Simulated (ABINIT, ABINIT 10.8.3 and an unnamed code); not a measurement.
# K2NaAlH6 (Fm-3m): Bethe-Salpeter spectra with ABINIT

Wanted: excitons and ε₂ of K2NaAlH6 (Fm-3m), with cost.

Program: ABINIT 10.8.3 and the unnamed code. Level of theory: LDA and many-body steps on it, plane waves. Results are calculated unless marked as measured.

Report form: the programs' logs are mostly left out.

**1. Set-up**

The structure is cubic, space group Fm-3m (No. 225). The conventional cell has a = 8.028 Å, b = 8.028 Å, c = 8.028 Å, α = 90.00°, β = 90.00°, γ = 90.00°. K has 12 H at 2.85 Å nearest. Na has 6 H at 2.25 Å nearest. Nearest to Al lie 6 H at 1.76 Å. Nearest to H lie 1 Al at 1.76 Å and 1 Na at 2.25 Å and 4 H at 2.49 Å and 4 K at 2.85 Å. Farther neighbours are not listed.

The cell and positions are those that the Materials Project relaxed with its own functionals (PBE, PBE+U or r2SCAN), kept fixed.

**2. Empty states on the mesh, 2×2×2 mesh, 89 bands**

This step: ABINIT 10.8.3; DFT, LDA, plane waves, norm-conserving pseudopotentials.

The sums over transitions need many empty states on a uniform mesh; this step solves for them.

run.abi

```
acell 3*1.0 Angstrom
rprim 
  0.000000000000 4.014033150000 4.014033150000
  4.014033150000 0.000000000000 4.014033150000
  4.014033150000 4.014033150000 0.000000000000
ntypat 4
znucl 19 11 13 1
natom 10
typat 1 1 2 3 4 4 4 4 4 4
xred 
  0.250000000000 0.250000000000 0.250000000000
  0.750000000000 0.750000000000 0.750000000000
  0.500000000000 0.500000000000 0.500000000000
  0.000000000000 0.000000000000 0.000000000000
  0.219525020000 0.780474980000 0.219525020000
  0.219525020000 0.780474980000 0.780474980000
  0.780474980000 0.219525020000 0.780474980000
  0.780474980000 0.219525020000 0.219525020000
  0.780474980000 0.780474980000 0.219525020000
  0.219525020000 0.219525020000 0.780474980000
pp_dirpath "pseudos"
pseudos "K.upf, Na.upf, Al.upf, H.upf"
ecut 38
ngkpt 2 2 2
nshiftk 1
shiftk 0 0 0
kptopt 1
chksymbreak 0
iscf -2
irdden 1
istwfk *1
nband 89
nbdbuf 8
tolwfr 1e-09
nstep 60
prtvol 0
indata_prefix "in"
outdata_prefix "out"
tmpdata_prefix "tmp"
```

Run with:

```console
$ OMP_NUM_THREADS=1 mpirun -n 4 abinit run.abi > log
```

Hardware: 4 MPI ranks of Arm Neoverse N1, shared host.

Numbers from this step:

- gap: 2.023 eV
- k of the valence top: 0.5, 0.5, 0
- k of the conduction bottom: 0, 0, 0
- least direct gap: 2.510 eV
- k points computed: 3
- lowest point of the top converged band, above the valence top: 29.62 eV

On this mesh the gap is 2.023 eV.

The density comes from a self-consistent run that is not shown.

**3. Screening, 2×2×2 mesh, 81 bands, screening to 98 eV**

The RPA dielectric matrix is built and inverted for each q.

This step: RPA screening on LDA, plane waves, norm-conserving pseudopotentials.

run.abi, as its differences from that of step 2:

```diff
@@ -28,10 +28,11 @@
 chksymbreak 0
-iscf -2
-irdden 1
 istwfk *1
-nband 89
-nbdbuf 8
-tolwfr 1e-09
-nstep 60
-prtvol 0
+occopt 1
+irdwfk 1
+optdriver 3
+nband 81
+ecuteps 3.6
+inclvkb 2
+awtr 1
+symchi 1
 indata_prefix "in"
```

This step gave:

```
ε∞ with local fields, on this mesh, along the program's q direction : 3.765
the same without local fields                                       : 4.309
plasma frequency                                                    : 19.59 eV
plane waves in the screening matrix                                 : 283
```

Local fields lower ε∞ by 13 %. On a Γ-centred mesh this coarse the value itself is usually too large, while a short band sum pulls it down.

**4. Self-energy, 2×2×2 mesh, 81 bands, screening to 98 eV**

The self-energy is evaluated for the states that the input lists, and the levels follow from it, in one-shot runs by the linearised quasiparticle equation.

This step: G0W0 on LDA, plane waves, norm-conserving pseudopotentials.

run.abi, as its differences from that of step 3:

```diff
@@ -31,8 +31,17 @@
 irdwfk 1
-optdriver 3
+optdriver 4
 nband 81
+gwcalctyp 0
+ecutsigx 38
+symsigma 1
+nkptgw 2
+kptgw 
+  0.5000000000 0.5000000000 0.0000000000
+  0.0000000000 0.0000000000 0.0000000000
+bdgw 
+  17 21
+  17 22
 ecuteps 3.6
-inclvkb 2
-awtr 1
-symchi 1
+irdscr 1
+ppmodel 1
 indata_prefix "in"
```

Numbers from this step:

* G0W0 gap on the points computed: 4.139 eV
* starting gap on the mesh: 2.023 eV
* k of the valence top: 0.5, 0.5, 0
* k of the conduction bottom: 0, 0, 0
* least direct G0W0 gap on the computed points: 4.597 eV

The gap on the mesh goes from 2.02 eV to 4.14 eV, a correction of +2.12 eV.

The gap opens by 2.116 eV; the next steps shift the empty bands rigidly by 2.116 eV.

**5. Excitons**

Light makes an electron and a hole together. The Bethe-Salpeter equation adds their screened attraction and their exchange, in a window of bands around the gap.

This step: Bethe-Salpeter equation on LDA with a scissors shift, plane waves, norm-conserving pseudopotentials.

run.abi, as its differences from that of step 4:

```diff
@@ -31,17 +31,17 @@
 irdwfk 1
-optdriver 4
-nband 81
-gwcalctyp 0
-ecutsigx 38
-symsigma 1
-nkptgw 2
-kptgw 
-  0.5000000000 0.5000000000 0.0000000000
-  0.0000000000 0.0000000000 0.0000000000
-bdgw 
-  17 21
-  17 22
+optdriver 99
+bs_calctype 1
+mbpt_sciss 2.116 eV
+bs_loband 14
+nband 26
+bs_exchange_term 1
+bs_coulomb_term 11
+bs_coupling 0
+bs_algorithm 1
+bs_freq_mesh 0 11 0.1 eV
+zcut 0.15 eV
 ecuteps 3.6
+ecutwfn 19
+inclvkb 2
 irdscr 1
-ppmodel 1
 indata_prefix "in"
```

Numbers from this step:

```yaml
direct_gap_of_the_transition_levels: 4.626 eV
transitions_in_the_window: 320
first_strong_exciton_over_a_fiftieth_of_the_strongest_listed: 5.719 eV
lowest_state: 3.704 eV
binding_of_the_lowest_state_below_the_direct_gap: 0.9222 eV
coulomb_term_of_one_mesh_cell: 1.074 eV
```

The binding is 0.86 times the screened Coulomb term of one mesh cell (1.07 eV), so it is not shown settled.

The lowest state lies at 3.704 eV, 0.922 eV under the direct gap.

Lines within 3 meV are set at the lowest of them, and the highest group, which the list may cut short, is left out. Exciton lines, with heights relative to the strongest:

```
position (eV)  lines merged  oscillator strength, relative
        3.704             2                            0.0
        4.374             2                            0.0
        4.436             1                            0.0
        5.202             1                            0.1
        5.207             1                            0.1
        5.245             1                            0.1
        5.284             2                            0.1
        5.340             2                            0.0
        5.347             1                            0.0
        5.720             1                            100
```

The ε₂ has structure finer than the step of the table below, so its rows give means over 0.25 eV, whole bins alone (the curve runs from 0 to 10.9 eV). Peaks (eV: height): BSE 5.700: 24.8, 6.600: 11.6; no electron-hole interaction 6.800: 14.5, 7.700: 12.8, 8.400: 5.02, 9.000: 4.35, 10.100: 5.43; Kohn-Sham, no shift 4.700: 14.0, 5.600: 13.1, 6.300: 5.01, 6.800: 4.47, 8.000: 5.53.

Mean over the three Cartesian directions of q; broadening 0.15 eV; transition window only. Limits: finite bands, cutoff and mesh; coarse k mesh; exciton not shown settled in the k mesh. Table of ε₂ by photon energy; means over each step:

```
photon energy (eV)      BSE  no electron-hole interaction  Kohn-Sham, no shift
              0.25  0.00462                       0.00255              0.00701
              0.50  0.00935                       0.00513               0.0142
              0.75   0.0143                       0.00780               0.0218
              1.00   0.0195                        0.0106               0.0301
              1.25   0.0252                        0.0135               0.0393
              1.50   0.0314                        0.0166               0.0498
              1.75   0.0385                        0.0200               0.0622
              2.00   0.0466                        0.0237               0.0773
              2.25   0.0560                        0.0278               0.0959
              2.50   0.0673                        0.0325                0.120
              2.75   0.0809                        0.0377                0.152
              3.00   0.0980                        0.0438                0.197
              3.25    0.120                        0.0509                0.262
              3.50    0.149                        0.0594                0.368
              3.75    0.189                        0.0696                0.555
              4.00    0.244                        0.0822                0.962
              4.25    0.328                        0.0980                 2.18
              4.50    0.464                         0.118                 7.67
              4.75    0.705                         0.145                 10.7
              5.00     1.23                         0.183                 5.28
              5.25     2.70                         0.237                 9.22
              5.50     9.38                         0.320                 12.1
              5.75     20.2                         0.460                 9.60
              6.00     8.23                         0.736                 3.96
              6.25     4.63                          1.42                 4.26
              6.50     9.07                          4.21                 2.99
              6.75     9.18                          11.5                 3.63
              7.00     4.84                          6.85                 2.72
              7.25     2.19                          6.45                 1.21
              7.50     2.20                          11.5                 1.02
              7.75     1.74                          11.9                 2.06
              8.00     2.22                          5.79                 4.54
              8.25     1.69                          3.81                 2.47
              8.50    0.803                          3.85                 1.75
              8.75    0.816                          2.92                 1.76
              9.00     2.00                          3.72                 1.67
              9.25     2.93                          1.64                0.683
              9.50     1.56                          1.03                0.523
              9.75     1.04                          1.31                0.396
             10.00     1.01                          3.64                0.224
             10.25     1.45                          3.73                0.218
             10.50    0.771                          1.87                0.457
             10.75    0.588                          1.62                0.873
```

**6. Triplet (no exchange term)**

run.abi, as its differences from that of step 5:

```diff
@@ -35,4 +35,4 @@
 bs_loband 14
-nband 26
-bs_exchange_term 1
+nband 20
+bs_exchange_term 0
 bs_coulomb_term 11
@@ -40,3 +40,3 @@
 bs_algorithm 1
-bs_freq_mesh 0 11 0.1 eV
+bs_freq_mesh 0 9 0.05 eV
 zcut 0.15 eV
```

The lowest triplet lies at 3.640 eV; without spin-orbit coupling triplets are dark, so no spectrum is read.

**7. Beyond Tamm-Dancoff**

run.abi, as its differences from that of step 6:

```diff
@@ -36,5 +36,5 @@
 nband 20
-bs_exchange_term 0
+bs_exchange_term 1
 bs_coulomb_term 11
-bs_coupling 0
+bs_coupling 1
 bs_algorithm 1
```

Numbers from this step:

```
direct gap of the transition levels              : 4.626 eV
transitions in the window                        : 80
lowest state                                     : 3.72 eV
binding of the lowest state below the direct gap : 0.9064 eV
Coulomb term of one mesh cell                    : 1.074 eV
```

The binding is 0.84 times the screened Coulomb term of one mesh cell (1.07 eV), so it is not shown settled.

The lowest state lies at 3.720 eV, 0.906 eV under the direct gap.

The ε₂ has structure finer than the step of the table below, so its rows give means over 0.5 eV, whole bins alone (the curve runs from 0 to 9 eV). Peaks (eV: height): BSE 5.80: 18.2, 6.80: 7.19; no electron-hole interaction 6.80: 14.1, 7.75: 11.6; Kohn-Sham, no shift 4.65: 14.2, 5.65: 11.7.

Mean over the three Cartesian directions of q; broadening 0.15 eV; transition window only. Limits: finite bands, cutoff and mesh; coarse k mesh; exciton not shown settled in the k mesh. The ε₂ by photon energy; means over each step:

```
photon energy (eV)      BSE  no electron-hole interaction  Kohn-Sham, no shift
               0.5  0.00600                       0.00363               0.0106
               1.0   0.0125                       0.00749               0.0225
               1.5   0.0202                        0.0118               0.0377
               2.0   0.0300                        0.0170               0.0593
               2.5   0.0435                        0.0234               0.0941
               3.0   0.0637                        0.0320                0.159
               3.5   0.0974                        0.0439                0.314
               4.0    0.160                        0.0619                0.919
               4.5    0.307                        0.0913                 7.60
               5.0    0.825                         0.146                 5.03
               5.5     6.45                         0.268                 8.48
               6.0     8.42                         0.676                 3.06
               6.5     4.60                          4.88                0.680
               7.0     4.19                          7.07                0.529
               7.5    0.695                          7.04                0.260
               8.0    0.553                          5.27                0.469
               8.5    0.276                         0.787                0.117
```

**8. Dielectric constant by perturbation theory**

This step: unnamed code; DFT, LDA, linear response to an electric field, plane waves, PAW.

The response to a uniform field gives ε∞, a yardstick for the screening that GW builds on its mesh.

input.yaml

```yaml
crystal:
  lattice:
    - [0.0, 4.01403315, 4.01403315]
    - [4.01403315, 0.0, 4.01403315]
    - [4.01403315, 4.01403315, 0.0]
  atoms:
    - { symbol: K, position: [0.25, 0.25, 0.25] }
    - { symbol: K, position: [0.75, 0.75, 0.75] }
    - { symbol: Na, position: [0.5, 0.5, 0.5] }
    - { symbol: Al, position: [0.0, 0.0, 0.0] }
    - { symbol: H, position: [0.21952502, 0.78047498, 0.21952502] }
    - { symbol: H, position: [0.21952502, 0.78047498, 0.78047498] }
    - { symbol: H, position: [0.78047498, 0.21952502, 0.78047498] }
    - { symbol: H, position: [0.78047498, 0.21952502, 0.21952502] }
    - { symbol: H, position: [0.78047498, 0.78047498, 0.21952502] }
    - { symbol: H, position: [0.21952502, 0.21952502, 0.78047498] }
kpoints:
  mp_grid: { grid: [6, 6, 6] }
hamiltonian:
  xc: lda
scf:
  occupations: { method: fixed }
dielectric: {}
```

Run with:

```console
$ dft run input.yaml --threads 4 --pin off --max-ram 5529MiB --backend cpu --events-out ev --progress --plain --runs-dir out
```

Wall time 17 s (4 threads); peak memory 0.67 GiB.

The field response gives a mean ε∞ of 3.44, which the model screening below takes as its input.

**9. Model screening**

This step: ABINIT 10.8.3; Bethe-Salpeter equation on LDA with a scissors shift, plane waves, norm-conserving pseudopotentials.

run.abi, as its differences from that of step 7:

```diff
@@ -35,8 +35,8 @@
 bs_loband 14
-nband 20
+nband 26
 bs_exchange_term 1
-bs_coulomb_term 11
-bs_coupling 1
-bs_algorithm 1
-bs_freq_mesh 0 9 0.05 eV
+bs_coulomb_term 21
+bs_coupling 0
+bs_algorithm 2
+bs_freq_mesh 0 11 0.1 eV
 zcut 0.15 eV
@@ -45,3 +45,6 @@
 inclvkb 2
-irdscr 1
+mdf_epsinf 3.44
+irdden 1
+bs_haydock_niter 300
+bs_haydock_tol -0.02 0
 indata_prefix "in"
```

Run with:

```console
$ OMP_NUM_THREADS=1 mpirun -n 4 abinit run.abi > log
```

This step gave:

- direct gap of the transition levels: 4.626 eV
- transitions in the window: 320
- Coulomb term of one mesh cell: 1.176 eV

The ε₂ has structure finer than the step of the table below, so its rows give means over 0.25 eV, whole bins alone (the curve runs from 0 to 10.9 eV). Peaks (eV: height): BSE 5.700: 22.9, 6.500: 12.8, 9.200: 3.75; no electron-hole interaction 6.800: 14.5, 7.700: 12.8, 8.400: 5.02, 9.000: 4.35, 10.100: 5.43; Kohn-Sham, no shift 4.700: 14.0, 5.600: 13.1, 6.300: 5.01, 6.800: 4.47, 8.000: 5.53.

Mean over the three Cartesian directions of q; broadening 0.15 eV; transition window only. Limits: finite bands, cutoff and mesh; coarse k mesh; exciton not shown settled in the k mesh. The ε₂ by photon energy; means over each step:

```
photon energy (eV)      BSE  no electron-hole interaction  Kohn-Sham, no shift
              0.25  0.00454                       0.00255              0.00701
              0.50  0.00922                       0.00513               0.0142
              0.75   0.0141                       0.00780               0.0218
              1.00   0.0192                        0.0106               0.0301
              1.25   0.0247                        0.0135               0.0393
              1.50   0.0309                        0.0166               0.0498
              1.75   0.0377                        0.0200               0.0622
              2.00   0.0457                        0.0237               0.0773
              2.25   0.0549                        0.0278               0.0959
              2.50   0.0659                        0.0325                0.120
              2.75   0.0792                        0.0377                0.152
              3.00   0.0958                        0.0438                0.197
              3.25    0.117                        0.0509                0.262
              3.50    0.145                        0.0594                0.368
              3.75    0.183                        0.0696                0.555
              4.00    0.237                        0.0822                0.962
              4.25    0.318                        0.0980                 2.18
              4.50    0.450                         0.118                 7.67
              4.75    0.688                         0.145                 10.7
              5.00     1.21                         0.183                 5.28
              5.25     2.72                         0.237                 9.22
              5.50     9.79                         0.320                 12.1
              5.75     17.5                         0.460                 9.60
              6.00     6.79                         0.736                 3.96
              6.25     6.18                          1.42                 4.26
              6.50     11.3                          4.21                 2.99
              6.75     8.68                          11.5                 3.63
              7.00     4.06                          6.85                 2.72
              7.25     2.31                          6.45                 1.21
              7.50     2.54                          11.5                 1.02
              7.75     1.71                          11.9                 2.06
              8.00     2.44                          5.79                 4.54
              8.25     1.37                          3.81                 2.47
              8.50    0.766                          3.85                 1.75
              8.75    0.891                          2.92                 1.76
              9.00     2.35                          3.72                 1.67
              9.25     3.12                          1.64                0.683
              9.50     1.59                          1.03                0.523
              9.75     1.08                          1.31                0.396
             10.00     1.36                          3.64                0.224
             10.25     1.36                          3.73                0.218
             10.50    0.688                          1.87                0.457
             10.75    0.638                          1.62                0.873
```

(Part 1 of 2 ends here.)

[Paths, hosts, dates, memory and timing lines, banners, echoed tables and standing remarks are left out of the program output.]

[Logs are printed without paths, hosts, clocks, repeated set-up lines and the standing remarks that a program may print on its own settings, such as how far it seeks lower states.]

[Runs of the session that timed out or met a known fault of the program may be left out.]

[Hosts, paths, dates, database ids (printed as entryN), source tags and the programs' standing remarks are cut or masked in the printed files.]

[G0W0 gaps are taken among the corrected bands and points alone; a level outside them can change the order at an edge.]

[Where the unnamed code stands beside ABINIT at settings called matched, ABINIT's density can come from a denser mesh and the files from another edition; pairs whose starting gaps differed by over 0.03 eV were left out, so agreement reads better than it is.]
